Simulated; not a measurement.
# AlN (P6_3mc): Sb_N, q = +1, part 2 of 2

How does the lattice of AlN (P6_3mc) respond to Sb_N at charge +1, and which states lie at the filling edge? The model is a cell of 72 host atoms with 1 N taken out and 1 Sb put in.

Plane-wave PAW DFT, r2SCAN; relaxation and single points of a defect supercell at fixed charge in a uniform background.

So far: The structure; Relaxation, r2SCAN.

**3. Single point**

Level of this step: plane-wave PAW DFT, r2SCAN; single point of a charged defect supercell on the structure relaxed with r2SCAN; PAW set soft_1.

The relaxed structure is kept and the sampling changed to a 2×2×2 shifted mesh. This run also reports how far each state near the gap is spread, and the spin density at the nuclei.

The sampling is now a 2×2×2 shifted mesh.

Contents of qp1_M1.point/input.yaml:

```yaml
crystal:
  checkpoint: "../qp1_M1.relax.run"
  host: checkpoint
total_charge: 1
basis:
  ecutwfc: 500
  xc_grid: 2
hamiltonian:
  xc: r2scan
  pseudopotentials: { kind: paw, paw: { folder: soft_1 } }
kpoints:
  mp_grid: { grid: [2, 2, 2], shift: [0.5, 0.5, 0.5] }
magnetization:
  spin_polarized: true
  initial_magnetization: 1
  spin_locking: { lock_magnetization: hard }
scf:
  occupations: { method: fermi_dirac, width: 0.01 }
  max_iter: 60
output:
  forces: true
  eigenvalues: true
  charged_corrections:
    epsilon: [4.49, 4.49, 4.72]
    static_epsilon: [8.15, 8.15, 9.65]
    defect_position: [0.555556, 0.444444, 0.440398]
  eigenstates: { localisation: true }
  populations: true
  efg: {}
checkpoint:
  read: "../qp1_M1.relax.run"
  write: "../qp1_M1.point.run"
  compress: false
  write_wavefunctions: false
  write_every: 100000
```

Launch:

```console
> dft run input.yaml --threads 4 --pin off --max-ram 7536MiB --backend cpu --events-out ev --progress --plain --runs-dir out
```

Numbers of over 12 decimals in the logs are rounded to 6 here.

Log:

```text
[...]
crystal.checkpoint: the structure is that of <dir>, a `relax` run, at its step 10: its result, under r2scan at a charge of 1 e; 72 atoms read, 0 with a starting moment; crystal.structure_sha256 for this input is
Sb: output.efg is read without spin–orbit coupling, which moves field gradients at and beside such atoms by some per cent and up to a factor of two; PAW files take it under magnetization.noncollinear and magnetization.spin_orbit
[...]
Crystal: 72 atoms, lattice volume = 748.907 Å³
Basis set: ecut = 500 eV, 18913 PW (Γ), exchange–correlation on 144×144×150 points (8 copies of the dense FFT grid, shifted against one another)
Bands: 221, of which v1, the nominal top of the filled ones, is band 149 counted from 1 (148 counted from 0)
Symmetry: 1 space group operations
[...]
k-points: 4 of 8 (time reversal used)
[...]
Stability of the state it starts from, as read at its close in the collinear treatment: not read, because the mixer in use, unlike msr1, does not test its closes by its own steps (another_mixer); its run was given moments
Starting moments: Σ|m| = 1 μB on 72 of 72 sites; this step starts from the density that it was given
[...]
SCF iter  13: F=-39538.837102 eV  HF=-39538.837102 eV  |F-HF|=1.11e-9  |Δ(HF+E_count)|=   2.92e-9  Δρ=3.26e-7 (↑2.31e-7 ↓3.26e-7)  dr2=1.72e-9  dr2_τ=1.48e-11  dr2_m=2.04e-10  M=1.000 μB ∫|m|=1.185 μB  ethr=3.07e-12  ⟨swp⟩=4.8  Hψ=5247  notcnv=0
SCF 1 converged in 13 iterations: F = -39538.837102 eV  dr2 = 1.72e-9
[...]
this state was not tested for a lower state beside it, because the mixer in use, unlike msr1, does not test its closes by its own steps (another_mixer; see scf.mixing.algorithm and scf.lower_state_search)
SCF converged after 13 iterations
Magnetization: 1.0000 μB (149.0000 up, 148.0000 down)
Absolute magnetization: 1.1881 μB (∫|ρ↑−ρ↓|, with the PAW one-centre terms)
[...]
Per-site moments (μB) at R_I (Å): [(4.280892580359485e-5, 0.777123), (-0.000134219, 0.777389), (-0.00246926, 0.754244), [... 69 left out ...]
Free energy (F): -39538.837102 eV
[...]
Internal energy: -39538.837102 eV  (E = F + TS)
E sigma→0 (E₀):  -39538.837102 eV
Entropy (-TS):   -0.000000 eV (-0.000 meV/atom)
Fermi energy:    9.101351 (↑ 10.664943, ↓ 9.101351) eV
[...]
--- Forces (eV/Å), atoms counted from 1 ---
  atom   1  Al     0.02217033    -0.02873993    -0.03352842
  atom   2  Al    -0.03660717     0.02275224    -0.02089332
  [... 8 atoms left out ...]
  atom  11  N      0.05200073    -0.00807349     0.03607817
  [... 14 atoms left out ...]
  atom  26  Al    -0.03131235     0.02796115    -0.02542054
  atom  27  N      0.04232304    -0.02487048     0.01842874
  [... 5 atoms left out ...]
  atom  33  Al     0.02343085    -0.01517938     0.01182840
  atom  34  Al    -0.03524788     0.01639903    -0.04097459
  atom  35  Sb     0.02486121    -0.01027609    -0.00771457
  [... 1 atom left out ...]
  atom  37  Al     0.03547065    -0.02168294    -0.01870093
  [... 5 atoms left out ...]
  atom  43  N      0.03416982    -0.03858869     0.03599799
  [... 14 atoms left out ...]
  atom  58  Al    -0.04233320     0.00489023    -0.02909873
  atom  59  N      0.03698964    -0.01843439     0.03325619
  [... 13 atoms left out ...]
  max |Σ_I F_I| component: 2.79e-2 eV/Å
--- PAW observables at the nuclei: V_zz in 10²¹ V/m², potentials from the cell's mean, atoms counted from 1 ---
  [... 20 lines on atoms farther from the defect left out ...]
  atom  11  N  V_zz =    +1.118096   η = 0.7690   by run symmetry: allowed
            electrostatic potential = -516.998153 V   contact ρ = 1411.282180 e/Å³   contact ρ_s (e/Å³): all electrons +0.216299, valence +0.278029
  [... 28 lines on atoms farther from the defect left out ...]
  atom  26  Al V_zz =    +2.809582   η = 0.4168   by run symmetry: allowed
[...]
atom  27  N  V_zz =    +1.000225   η = 0.7799   by run symmetry: allowed
[...]
atom  33  Al V_zz =    +3.247711   η = 0.3153   by run symmetry: allowed
[...]
atom  34  Al V_zz =    +3.630382   η = 0.1967   by run symmetry: allowed
[...]
atom  35  Sb V_zz =   +62.578051   η = 0.1285   by run symmetry: allowed
[...]
atom  37  Al V_zz =    +2.203298   η = 0.0299   by run symmetry: allowed
[...]
atom  43  N  V_zz =    +1.112995   η = 0.7475   by run symmetry: allowed
[...]
atom  58  Al V_zz =    +2.778538   η = 0.4208   by run symmetry: allowed
[...]
atom  59  N  V_zz =    +1.012682   η = 0.7951   by run symmetry: allowed
[...]
F Makov-Payne    = n/a  (the rows are of the electrons' constant alone; dft place-levels tells what screens the charge)
[...]
--- Band table (eV; the first three rows and the last of 8) ---
[...]
[... further k-points left out ...]
--- Löwdin populations: 72 sites ---
  site symbol       q [e]    m [muB]
     0     Al      1.8412     0.0003
     1     Al      1.8357    -0.0015
  [... 8 atoms left out ...]
    10      N      6.0485     0.0574
  [... 14 atoms left out ...]
    25     Al      2.0500     0.0266
    26      N      6.0447     0.0632
  [... 5 atoms left out ...]
    32     Al      2.0124    -0.0059
    33     Al      2.0310     0.0538
    34     Sb     14.9479     0.5100
  [... 1 atom left out ...]
    36     Al      1.8451    -0.0033
  [... 5 atoms left out ...]
    42      N      6.0482     0.0582
  [... 14 atoms left out ...]
    57     Al      2.0506     0.0256
    58      N      6.0450     0.0624
  [... 13 atoms left out ...]
  spilling = 0.008296 (of n_electrons = 297.000000)
```

Run time: 3.8 min. Hardware: 4 threads of Arm Neoverse V2, shared host; peak memory 4.7 GiB.

In the SCF lines HF is the Harris–Foulkes energy and dr2 the Hartree energy of the density residual, in eV; the loop may stop once dr2 is under the threshold and the program's other checks hold. Hψ counts applications of the Hamiltonian.

Under r2SCAN at a 2×2×2 shifted mesh the largest force component on this structure is 0.09 eV/Å.

States next to the filling edge at the first k-point, on the run's own zero (eigenstates.tsv). The participation number counts the atoms that a state is spread over, of 72; bands count from 0.

| spin | band | energy (eV) | occupation | participation | largest share on | share |
| --- | --- | --- | --- | --- | --- | --- |
| down | 142 | 6.786 | 1.00 | 41.6 | N39 | 0.05 |
| down | 143 | 6.868 | 1.00 | 33.8 | N44 | 0.06 |
| down | 144 | 6.928 | 1.00 | 37.5 | N12 | 0.05 |
| down | 145 | 7.012 | 1.00 | 38.0 | N51 | 0.05 |
| down | 146 | 8.505 | 1.00 | 6.3 | Sb35 | 0.36 |
| down | 147 | 8.686 | 1.00 | 7.3 | Sb35 | 0.33 |
| down | 148 | 9.282 | 0.00 | 5.9 | Sb35 | 0.37 |
| down | 149 | 12.710 | 0.00 | 30.2 | Al26 | 0.07 |
| down | 150 | 12.995 | 0.00 | 30.7 | Al34 | 0.11 |
| down | 151 | 13.125 | 0.00 | 30.9 | Al26 | 0.09 |
| down | 152 | 13.278 | 0.00 | 60.1 | Al34 | 0.04 |
| up | 143 | 6.851 | 1.00 | 33.8 | N44 | 0.06 |
| up | 144 | 6.910 | 1.00 | 38.4 | N12 | 0.05 |
| up | 145 | 7.004 | 1.00 | 37.6 | N51 | 0.06 |
| up | 146 | 8.291 | 1.00 | 7.0 | Sb35 | 0.34 |
| up | 147 | 8.366 | 1.00 | 6.8 | Sb35 | 0.35 |
| up | 148 | 8.535 | 1.00 | 7.4 | Sb35 | 0.32 |
| up | 149 | 12.699 | 0.00 | 30.1 | Al26 | 0.07 |
| up | 150 | 12.978 | 0.00 | 30.3 | Al34 | 0.11 |
| up | 151 | 13.108 | 0.00 | 31.6 | Al26 | 0.09 |
| up | 152 | 13.261 | 0.00 | 60.2 | Al34 | 0.04 |
| up | 153 | 13.365 | 0.00 | 65.4 | Al53 | 0.02 |

Under r2SCAN at the first k-point of a 2×2×2 shifted mesh, the highest filled state is spin down, spread over 7 of 72 atoms, and the lowest empty one, 0.60 eV above it, is spin down, spread over 6 of 72 atoms.

Valence electrons by atom (Löwdin), nearest atoms first, with the excess over far atoms of the same element, which can also hold differences between inequivalent host sites (the log counts sites from 0):

| atom | distance from the centre (Å) | electrons | excess |
| --- | --- | --- | --- |
| Sb35 | 0.24 | 14.948 | - |
| Al58 | 2.29 | 2.051 | 0.195 |
| Al26 | 2.29 | 2.050 | 0.194 |
| Al34 | 2.31 | 2.031 | 0.175 |
| Al33 | 2.67 | 2.012 | 0.157 |
| Al37 | 3.08 | 1.845 | -0.011 |
| N59 | 3.13 | 6.045 | -0.020 |
| N27 | 3.13 | 6.045 | -0.021 |

The largest moments in the atoms' spheres: Sb35 0.17, N36 0.07, N27 0.05, N59 0.05, N43 0.05, N11 0.05 μB.

Isotropic hyperfine couplings from the contact spin densities (Fermi contact term with core polarisation, no dipolar part), the largest:

```
atom  isotope  distance from the centre (Å)  contact spin density (e/Å³)  A (MHz)
Al34     27Al                          2.31                        0.246     42.6
Al42     27Al                          4.78                        0.143     24.8
Al10     27Al                          4.77                        0.141     24.4
Al26     27Al                          2.29                        0.101     17.4
Al58     27Al                          2.29                       0.0954     16.5
 N36      14N                          3.19                        0.271     13.0
Al33     27Al                          2.67                      -0.0696    -12.0
 N27      14N                          3.13                        0.250     12.0
 N59      14N                          3.13                        0.246     11.8
Al38     27Al                          4.87                       0.0649     11.2
```

From the caveats of place-levels on the r2SCAN run of this state at a 2×2×2 shifted mesh, each cut to its opening words:

- charge +1 (1 μB): the far atoms show a dipole or second moment of the defect's charge, for which the correction takes or leaves out 0.094 eV: further moments aren't read, and [...]
- charge +1 (1 μB): its displacements don't fall off away from the defect: farther atoms stand 0.043 Å off the host's places
- charge +1 (1 μB): flagged: stability check not made

**4. Summary of results**

| Item | Value |
| --- | --- |
| charge | +1 |
| total moment | 1.00 μB, locked in the input |
| energy gained in the first finished relaxation of this state as set up | 18.78 eV, from the randomly displaced start |
| largest displacement from the ideal sites | 0.77 Å |
| neighbours of Sb35 | Al 2.38, Al 2.38, Al 2.40, Al 2.43, N 2.99, N 3.09, N 3.09, N 3.14, N 3.14 Å |
| correction by place-levels, image charge and alignment (r2SCAN) | 0.62 eV |
| move of Sb35 off its site | 0.24 Å |
| highest filled state at the first k-point | spin down, spread over 7 of 72 atoms |
| lowest empty state at the first k-point | 0.60 eV above it, spin down, spread over 6 of 72 atoms |
| largest contact hyperfine coupling | 43 MHz (27Al, Al34) |

In words: At charge +1 the cell relaxes by 18.78 eV from its start (a figure that depends in part on that start) in its first finished relaxation; after the last one (r2SCAN) atoms stand up to 0.77 Å from the ideal sites; at the first k-point the highest filled state is spread over 7 of 72 atoms and the lowest empty one lies 0.60 eV above it. place-levels (r2SCAN) holds charge +1 at 1 μB, and puts (+1/0) at 1.49 eV above the valence top, with a gap of 4.88 eV. The energy fell by 18.782 eV from the randomly displaced start; against the sites as typed, Al33 ends farthest off, by 0.77 Å, once the mean shift is taken out. Against a neutral run at the same places, place-levels reads the difference in charge as narrow (0.77 Å where it is widest against the cell, wide from 1.40 Å); the carrier so read can be that of either run. What this leaves open: r2SCAN makes the gap too small and tends to spread out bound carriers; spin–orbit coupling, which can matter with heavy atoms, is left out.

[Logs are printed without paths, hosts, clocks, repeated set-up lines and the standing remarks that a program may print on its own settings, such as how far it seeks lower states.]

[Hosts, paths, dates, database ids (printed as entryN), source tags and the programs' standing remarks are cut or masked in the printed files.]

[A defect's name tells the site on which it was built; relaxed atoms can leave that site.]

[For some hosts the program warned that the k-mesh of the response run may be too coarse for force constants and the static dielectric constant; such warnings are not shown here.]
